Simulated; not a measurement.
In doubt: one-shot GW on d or f shells is unsure, so the values of those runs are not to be relied on.

Rows from a G0W0 calculation on LuBi2O4Cl (P4/mmm) (G0W0 on r2SCAN, plane waves, PAW; 6×6×2 mesh, 339 empty bands, screening to 110 eV, hard PAW files), in eV. Spin-orbit coupling is left out.

```csv
row,k,band,start,Σx,Σc at the solution,Vxc
A,Γ,c1,12.280,-9.642,-3.297,-13.242
B,"(0.000, -0.500, -0.500)",c1,14.724,-11.423,-3.162,-15.150
C,"(0.000, -0.500, -0.500)",v1,10.331,-22.941,2.821,-19.855
D,Γ,c2,15.000,-10.634,-3.812,-14.951
E,"(0.000, -0.500, -0.500)",c2,15.693,-11.081,-3.887,-15.619
F,Γ,v1,10.254,-27.748,3.833,-23.579
```

Q: Work out each quasiparticle level and how far it moved.

The quasiparticle equation reads E = start + Σx + Σc(E) − Vxc.

```csv
row,E (eV),shift (eV)
A,12.583,+0.303
B,15.290,+0.565
C,10.066,−0.265
D,15.505,+0.505
E,16.343,+0.650
F,9.917,−0.337
```

The gap over the computed points goes from 1.72 eV to 2.52 eV.

Limits: not at the basis limit; no spin-orbit coupling.

Run time: 1.7 min on 1 × NVIDIA H100 80GB HBM3 (shared by up to 3 runs) with 4 threads of AMD EPYC 7R13 (Zen 3), shared host (G0W0, r2SCAN, LuBi2ClO4, 8 atoms, k-mesh 6×6×2, cutoff 1050 eV, 339 empty bands, screening cutoff 110 eV, contour deformation).

[Paths, hosts, dates, memory and timing lines, banners, echoed tables and standing remarks are left out of the program output.]

[Logs are printed without paths, hosts, clocks, repeated set-up lines and the standing remarks that a program may print on its own settings, such as how far it seeks lower states.]

[Runs of the session that timed out or met a known fault of the program may be left out.]

[Cells called generated may have been cut or substituted from an entry of the Crystallography Open Database or the Materials Project.]

[Hosts, paths, dates, database ids (printed as entryN), source tags and the programs' standing remarks are cut or masked in the printed files.]
